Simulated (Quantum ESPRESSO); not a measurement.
# Band extrema and thermoelectric coefficients of CaS (Oldhamite), part 2 of 4

Aim: where do the bands of CaS (Oldhamite) have their extrema, how heavy are electrons and holes, and what Seebeck coefficient follows?

Quantum ESPRESSO 7.5; DFT PBE, scalar-relativistic, plane waves, GBRV ultrasoft pseudopotentials.

So far, gap on the ground-state mesh (eV): step 2 (a first look on a coarse mesh) 2.35.

The database entry behind the starting cell differs from later determinations by our own check (0.1 to 0.3 % short, probably kX units), so it need not match the best structure at ambient conditions.

## 3. Ground state

The self-consistent density of the unstrained cell, on which its band runs build.

File scf.in:

```
&CONTROL
  calculation = 'scf'
  prefix      = 'x'
  outdir      = './tmp'
  pseudo_dir  = './pseudo'
  tprnfor     = .true.
  tstress     = .true.
/
&SYSTEM
  ibrav       = 0
  nat         = 2
  ntyp        = 2
  ecutwfc     = 40.0
  ecutrho     = 240.0
  occupations = 'fixed'
  nbnd        = 10
/
&ELECTRONS
  conv_thr         = 1.0d-12
  mixing_beta      = 0.7
  electron_maxstep = 100
/
ATOMIC_SPECIES
 Ca     40.0780  Ca.upf
 S      32.0600  S.upf
CELL_PARAMETERS angstrom
     0.000000000    2.843000000    2.843000000
     2.843000000    0.000000000    2.843000000
     2.843000000    2.843000000    0.000000000
ATOMIC_POSITIONS crystal
 Ca     0.000000000   0.000000000   0.000000000
 S      0.500000000   0.500000000   0.500000000
K_POINTS automatic
 8 8 8 0 0 0
```

Started as:

```bash
> OMP_NUM_THREADS=1 mpirun -n 4 pw.x -nk 4 -in scf.in > scf.out
```

Output:

```text
[banner, memory and clock lines left out]
Program PWSCF v.7.5

     Message from routine setup:
     using ibrav=0 with symmetry is DISCOURAGED, use correct ibrav instead

     G-vector sticks info

     bravais-lattice index     =            0
     lattice parameter (alat)  =       7.5979  a.u.
     unit-cell volume          =     310.1396 (a.u.)^3
     number of atoms/cell      =            2
     number of atomic types    =            2
     number of electrons       =        16.00
     number of Kohn-Sham states=           10
     kinetic-energy cutoff     =      40.0000  Ry
     charge density cutoff     =     240.0000  Ry
     scf convergence threshold =      1.0E-12
     mixing beta               =       0.7000
     number of iterations used =            8  plain     mixing
     Exchange-correlation=  SLA  PW   PBX  PBC
                           (   1   4   3   4   0   0   0)

     celldm(1)=   7.597850  celldm(2)=   0.000000  celldm(3)=   0.000000
     celldm(4)=   0.000000  celldm(5)=   0.000000  celldm(6)=   0.000000

     crystal axes: (cart. coord. in units of alat)
               a(1) = (   0.000000   0.707107   0.707107 )
               a(2) = (   0.707107   0.000000   0.707107 )
               a(3) = (   0.707107   0.707107   0.000000 )

     reciprocal axes: (cart. coord. in units 2 pi/alat)
               b(1) = ( -0.707107  0.707107  0.707107 )
               b(2) = (  0.707107 -0.707107  0.707107 )
               b(3) = (  0.707107  0.707107 -0.707107 )

     PseudoPot. # 1 for Ca read from file:
     ./pseudo/Ca.upf
     Pseudo is Ultrasoft + core correction, Zval = 10.0
     Using radial grid of  845 points,  6 beta functions with:
                l(1) =   0
                l(2) =   0
                l(3) =   1
                l(4) =   1
                l(5) =   2
                l(6) =   2
     Q(r) pseudized with  8 coefficients,  rinner =    1.500   1.500   1.500
                                                       1.500   1.500

     PseudoPot. # 2 for S  read from file:
     ./pseudo/S.upf
     Pseudo is Ultrasoft + core correction, Zval =  6.0
     Using radial grid of  907 points,  6 beta functions with:
                l(1) =   0
                l(2) =   0
                l(3) =   1
                l(4) =   1
                l(5) =   2
                l(6) =   2
     Q(r) pseudized with  8 coefficients,  rinner =    1.300   1.300   1.300
                                                       1.300   1.300

     atomic species   valence    mass     pseudopotential
     Ca               10.00    40.07800     Ca( 1.00)
     S                 6.00    32.06000     S ( 1.00)

     48 Sym. Ops., with inversion, found

   Cartesian axes

     site n.     atom                  positions (alat units)
         1        Ca     tau(   1) = (   0.0000000   0.0000000   0.0000000  )
         2        S      tau(   2) = (   0.7071068   0.7071068   0.7071068  )

     number of k points=    29
                       cart. coord. in units 2pi/alat
        k(    1) = (   0.0000000   0.0000000   0.0000000), wk =   0.0039062
        k(    2) = (   0.0883883   0.0883883  -0.0883883), wk =   0.0312500
        k(    3) = (   0.1767767   0.1767767  -0.1767767), wk =   0.0312500
        k(    4) = (   0.2651650   0.2651650  -0.2651650), wk =   0.0312500
        k(    5) = (  -0.3535534  -0.3535534   0.3535534), wk =   0.0156250
        k(    6) = (   0.1767767   0.0000000   0.0000000), wk =   0.0234375
        k(    7) = (   0.2651650   0.0883883  -0.0883883), wk =   0.0937500
        k(    8) = (   0.3535534   0.1767767  -0.1767767), wk =   0.0937500
        k(    9) = (  -0.2651650  -0.4419417   0.4419417), wk =   0.0937500
        k(   10) = (  -0.1767767  -0.3535534   0.3535534), wk =   0.0937500
        k(   11) = (  -0.0883883  -0.2651650   0.2651650), wk =   0.0937500
        k(   12) = (   0.0000000  -0.1767767   0.1767767), wk =   0.0468750
        k(   13) = (   0.3535534   0.0000000   0.0000000), wk =   0.0234375
        k(   14) = (   0.4419417   0.0883883  -0.0883883), wk =   0.0937500
        k(   15) = (  -0.1767767  -0.5303301   0.5303301), wk =   0.0937500
        k(   16) = (  -0.0883883  -0.4419417   0.4419417), wk =   0.0937500
[...]
k(   22) = (   0.3535534   0.1767767   0.0000000), wk =   0.0937500
        k(   23) = (  -0.2651650  -0.4419417   0.6187184), wk =   0.1875000
        k(   24) = (  -0.1767767  -0.3535534   0.5303301), wk =   0.0937500
        k(   25) = (  -0.1767767  -0.5303301   0.7071068), wk =   0.0937500
        k(   26) = (  -0.0883883  -0.4419417   0.6187184), wk =   0.1875000
        k(   27) = (   0.0000000  -0.3535534   0.5303301), wk =   0.0937500
        k(   28) = (  -0.7071068   0.1767767  -0.0000000), wk =   0.0468750
        k(   29) = (  -0.7071068   0.3535534   0.0000000), wk =   0.0234375

     Dense  grid:    19579 G-vectors     FFT dimensions: (  40,  40,  40)

     Smooth grid:    10657 G-vectors     FFT dimensions: (  32,  32,  32)

     Check: negative core charge=   -0.000001

     Initial potential from superposition of free atoms

     starting charge      15.9945, renormalised to      16.0000
     Starting wfcs are   14 randomized atomic wfcs

     per-process dynamical memory:    33.6 Mb

     Self-consistent Calculation

     iteration #  1     ecut=    40.00 Ry     beta= 0.70
     Davidson diagonalization with overlap
     ethr =  1.00E-02,  avg # of iterations =  2.3

     Threshold (ethr) on eigenvalues was too large:
     Diagonalizing with lowered threshold

     Davidson diagonalization with overlap
     ethr =  5.00E-04,  avg # of iterations =  1.5

     total energy              =     -99.31728198 Ry
     estimated scf accuracy    <       0.07545024 Ry

     iteration #  2     ecut=    40.00 Ry     beta= 0.70
     Davidson diagonalization with overlap
     ethr =  4.72E-04,  avg # of iterations =  2.9

     total energy              =     -99.33639377 Ry
     estimated scf accuracy    <       0.02562968 Ry

     iteration #  3     ecut=    40.00 Ry     beta= 0.70
     Davidson diagonalization with overlap
     ethr =  1.60E-04,  avg # of iterations =  2.2

     total energy              =     -99.34161558 Ry
     estimated scf accuracy    <       0.00048335 Ry

     iteration #  4     ecut=    40.00 Ry     beta= 0.70
     Davidson diagonalization with overlap
     ethr =  3.02E-06,  avg # of iterations =  9.1

     total energy              =     -99.34180638 Ry
     estimated scf accuracy    <       0.00034761 Ry

     iteration #  5     ecut=    40.00 Ry     beta= 0.70
     Davidson diagonalization with overlap
     ethr =  2.17E-06,  avg # of iterations =  3.0

     total energy              =     -99.34188327 Ry
     estimated scf accuracy    <       0.00000077 Ry

     iteration #  6     ecut=    40.00 Ry     beta= 0.70
     Davidson diagonalization with overlap
     ethr =  4.79E-09,  avg # of iterations =  5.7

     total energy              =     -99.34188590 Ry
     estimated scf accuracy    <       0.00000052 Ry

     iteration #  7     ecut=    40.00 Ry     beta= 0.70
     Davidson diagonalization with overlap
     ethr =  3.25E-09,  avg # of iterations =  3.8

     total energy              =     -99.34188591 Ry
     estimated scf accuracy    <       0.00000114 Ry

     iteration #  8     ecut=    40.00 Ry     beta= 0.70
     Davidson diagonalization with overlap
     ethr =  3.25E-09,  avg # of iterations =  2.8

     total energy              =     -99.34188615 Ry
     estimated scf accuracy    <          5.0E-10 Ry

     iteration #  9     ecut=    40.00 Ry     beta= 0.70
     Davidson diagonalization with overlap
     ethr =  3.11E-12,  avg # of iterations =  5.9

     total energy              =     -99.34188616 Ry
     estimated scf accuracy    <          6.2E-09 Ry

     iteration # 10     ecut=    40.00 Ry     beta= 0.70
     Davidson diagonalization with overlap
     ethr =  3.11E-12,  avg # of iterations =  3.7

     total energy              =     -99.34188616 Ry
     estimated scf accuracy    <          6.3E-10 Ry

     iteration # 11     ecut=    40.00 Ry     beta= 0.70
     Davidson diagonalization with overlap
     ethr =  3.11E-12,  avg # of iterations =  2.0

     total energy              =     -99.34188616 Ry
     estimated scf accuracy    <          1.1E-10 Ry

     iteration # 12     ecut=    40.00 Ry     beta= 0.70
     Davidson diagonalization with overlap
     ethr =  7.07E-13,  avg # of iterations =  2.6

     total energy              =     -99.34188616 Ry
     estimated scf accuracy    <          1.2E-11 Ry

     iteration # 13     ecut=    40.00 Ry     beta= 0.70
     Davidson diagonalization with overlap
     ethr =  1.00E-13,  avg # of iterations =  2.4

     total energy              =     -99.34188616 Ry
     estimated scf accuracy    <          3.4E-12 Ry

     iteration # 14     ecut=    40.00 Ry     beta= 0.70
     Davidson diagonalization with overlap
     ethr =  1.00E-13,  avg # of iterations =  1.0

     total energy              =     -99.34188616 Ry
     estimated scf accuracy    <          1.6E-12 Ry

     iteration # 15     ecut=    40.00 Ry     beta= 0.70
     Davidson diagonalization with overlap
     ethr =  1.00E-13,  avg # of iterations =  1.0

     End of self-consistent calculation

          k = 0.0000 0.0000 0.0000 (  1363 PWs)   bands (ev):

   -33.1253 -14.1007 -14.1007 -14.1007  -5.2568   6.0777   6.0777   6.0777
    10.2439  10.2610

          k = 0.0884 0.0884-0.0884 (  1327 PWs)   bands (ev):

   -33.1236 -14.1262 -14.1026 -14.1026  -5.1485   5.4169   5.8520   5.8520
    10.2422  10.4729

          k = 0.1768 0.1768-0.1768 (  1332 PWs)   bands (ev):

   -33.1195 -14.1868 -14.1073 -14.1073  -4.8735   4.2502   5.4076   5.4076
    10.3688  11.0538

          k = 0.2652 0.2652-0.2652 (  1329 PWs)   bands (ev):

   -33.1154 -14.2458 -14.1120 -14.1120  -4.5743   3.3256   5.0495   5.0495
    10.8021  11.8273

          k =-0.3536-0.3536 0.3536 (  1350 PWs)   bands (ev):

   -33.1137 -14.2699 -14.1139 -14.1139  -4.4412   2.9760   4.9179   4.9179
    11.3021  12.1568

          k = 0.1768 0.0000 0.0000 (  1323 PWs)   bands (ev):

   -33.1230 -14.1247 -14.1078 -14.1078  -5.1199   5.1810   5.8770   5.8770
     9.8824  10.6929

          k = 0.2652 0.0884-0.0884 (  1334 PWs)   bands (ev):

   -33.1197 -14.1682 -14.1149 -14.1117  -4.9201   4.4062   5.4745   5.5776
     9.8411  11.0970

          k = 0.3536 0.1768-0.1768 (  1327 PWs)   bands (ev):

   -33.1156 -14.2235 -14.1196 -14.1185  -4.6504   3.6278   5.0033   5.2046
    10.2261  11.8122

          k =-0.2652-0.4419 0.4419 (  1329 PWs)   bands (ev):

   -33.1131 -14.2563 -14.1264 -14.1192  -4.4698   3.1751   4.7819   4.9650
    10.9375  12.1329

          k =-0.1768-0.3536 0.3536 (  1323 PWs)   bands (ev):

   -33.1137 -14.2492 -14.1303 -14.1140  -4.5036   3.2607   4.8539   4.9485
    11.0577  11.8744

          k =-0.0884-0.2652 0.2652 (  1337 PWs)   bands (ev):

   -33.1170 -14.2069 -14.1269 -14.1069  -4.7274   3.8571   5.1608   5.1844
    10.5964  11.1423

          k = 0.0000-0.1768 0.1768 (  1321 PWs)   bands (ev):

   -33.1211 -14.1557 -14.1156 -14.1022  -4.9920   4.7153   5.5260   5.6344
    10.3867  10.6130

          k = 0.3536 0.0000 0.0000 (  1331 PWs)   bands (ev):

   -33.1176 -14.1742 -14.1252 -14.1252  -4.8440   4.1100   5.5437   5.5437
     9.1846  11.2914

          k = 0.4419 0.0884-0.0884 (  1317 PWs)   bands (ev):

   -33.1143 -14.2052 -14.1356 -14.1323  -4.6873   3.7951   5.1427   5.3277
     9.2452  11.9499

          k =-0.1768-0.5303 0.5303 (  1318 PWs)   bands (ev):

   -33.1119 -14.2272 -14.1526 -14.1319  -4.5371   3.6293   4.6084   5.0842
[...]
k =-0.0884-0.4419 0.4419 (  1324 PWs)   bands (ev):

   -33.1116 -14.2278 -14.1663 -14.1244  -4.4838   3.5644   4.4389   4.9490
[...]
k = 0.0000-0.3536 0.3536 (  1320 PWs)   bands (ev):

[...]
k = 0.5303-0.0000 0.0000 (  1323 PWs)   bands (ev):

[...]
k =-0.0884-0.6187 0.6187 (  1321 PWs)   bands (ev):

[...]
k = 0.0000-0.5303 0.5303 (  1306 PWs)   bands (ev):

[...]
k =-0.7071 0.0000 0.0000 (  1298 PWs)   bands (ev):

[...]
k = 0.3536 0.1768 0.0000 (  1330 PWs)   bands (ev):

   -33.1165 -14.1963 -14.1343 -14.1150  -4.7418   3.9263   5.2253   5.2304
     9.8844  11.3916

          k =-0.2652-0.4419 0.6187 (  1324 PWs)   bands (ev):

   -33.1132 -14.2258 -14.1476 -14.1224  -4.5559   3.5726   4.7673   4.9973
    10.3943  11.9483

          k =-0.1768-0.3536 0.5303 (  1324 PWs)   bands (ev):

   -33.1118 -14.2386 -14.1508 -14.1271  -4.4764   3.4408   4.5775   4.9080
    11.0660  11.3896

          k =-0.1768-0.5303 0.7071 (  1330 PWs)   bands (ev):

   -33.1119 -14.2144 -14.1531 -14.1397  -4.5961   3.7629   4.9626   5.0079
     9.4105  11.8003

          k =-0.0884-0.4419 0.6187 (  1318 PWs)   bands (ev):

   -33.1105 -14.2104 -14.1740 -14.1436  -4.5192   3.9036   4.4205   4.8672
    10.1428  11.7842

          k = 0.0000-0.3536 0.5303 (  1330 PWs)   bands (ev):

   -33.1111 -14.2111 -14.1782 -14.1341  -4.5017   3.7888   4.3990   4.8496
    11.0318  11.1612

          k =-0.7071 0.1768-0.0000 (  1312 PWs)   bands (ev):

   -33.1100 -14.2138 -14.1609 -14.1550  -4.5713   3.9157   4.8711   4.8763
     9.2387  11.9118

          k =-0.7071 0.3536 0.0000 (  1316 PWs)   bands (ev):

   -33.1100 -14.1873 -14.1873 -14.1601  -4.5122   4.2908   4.2908   4.5243
    10.9090  10.9090

     highest occupied, lowest unoccupied level (ev):     6.0777    8.4324

!    total energy              =     -99.34188616 Ry
     estimated scf accuracy    <          6.2E-14 Ry

     The total energy is the sum of the following terms:
     one-electron contribution =     -27.57872246 Ry
     hartree contribution      =      18.91402178 Ry
     xc contribution           =     -20.47612454 Ry
     ewald contribution        =     -70.20106094 Ry

     convergence has been achieved in  15 iterations

     Forces acting on atoms (cartesian axes, Ry/au):

     atom    1 type  1   force =     0.00000000    0.00000000   -0.00000000
     atom    2 type  2   force =    -0.00000000   -0.00000000    0.00000000

     Total force =     0.000000     Total SCF correction =     0.000000

     Computing stress (Cartesian axis) and pressure

          total   stress  (Ry/bohr**3)                   (kbar)     P=        7.43
   0.00005053  -0.00000000  -0.00000000            7.43       -0.00       -0.00
  -0.00000000   0.00005053  -0.00000000           -0.00        7.43       -0.00
  -0.00000000  -0.00000000   0.00005053           -0.00       -0.00        7.43

     XML data file, charge density, pseudopotentials, collected wavefunctions
```

Wall time 4.7 s (4 MPI ranks of Intel Xeon Platinum 8488C (Sapphire Rapids), shared host); peak memory 0.08 GiB.

Numbers from this step:

```yaml
free_energy: -1351.6152 eV
energy_per_atom: -675.8076 eV
pressure: 0.743 GPa
gap_on_the_ground_state_mesh: 2.355 eV
```

At this level the gap is 2.35 eV on the k-mesh of the self-consistent run, which can miss the band edges.

[end of part 2 of 4]

[Launcher and loader lines and one remark on files are left out of these logs.]

[Logs are printed without paths, hosts, clocks, repeated set-up lines and the standing remarks that a program may print on its own settings, such as how far it seeks lower states.]

[Hosts, paths, dates, database ids (printed as entryN), source tags and the programs' standing remarks are cut or masked in the printed files.]
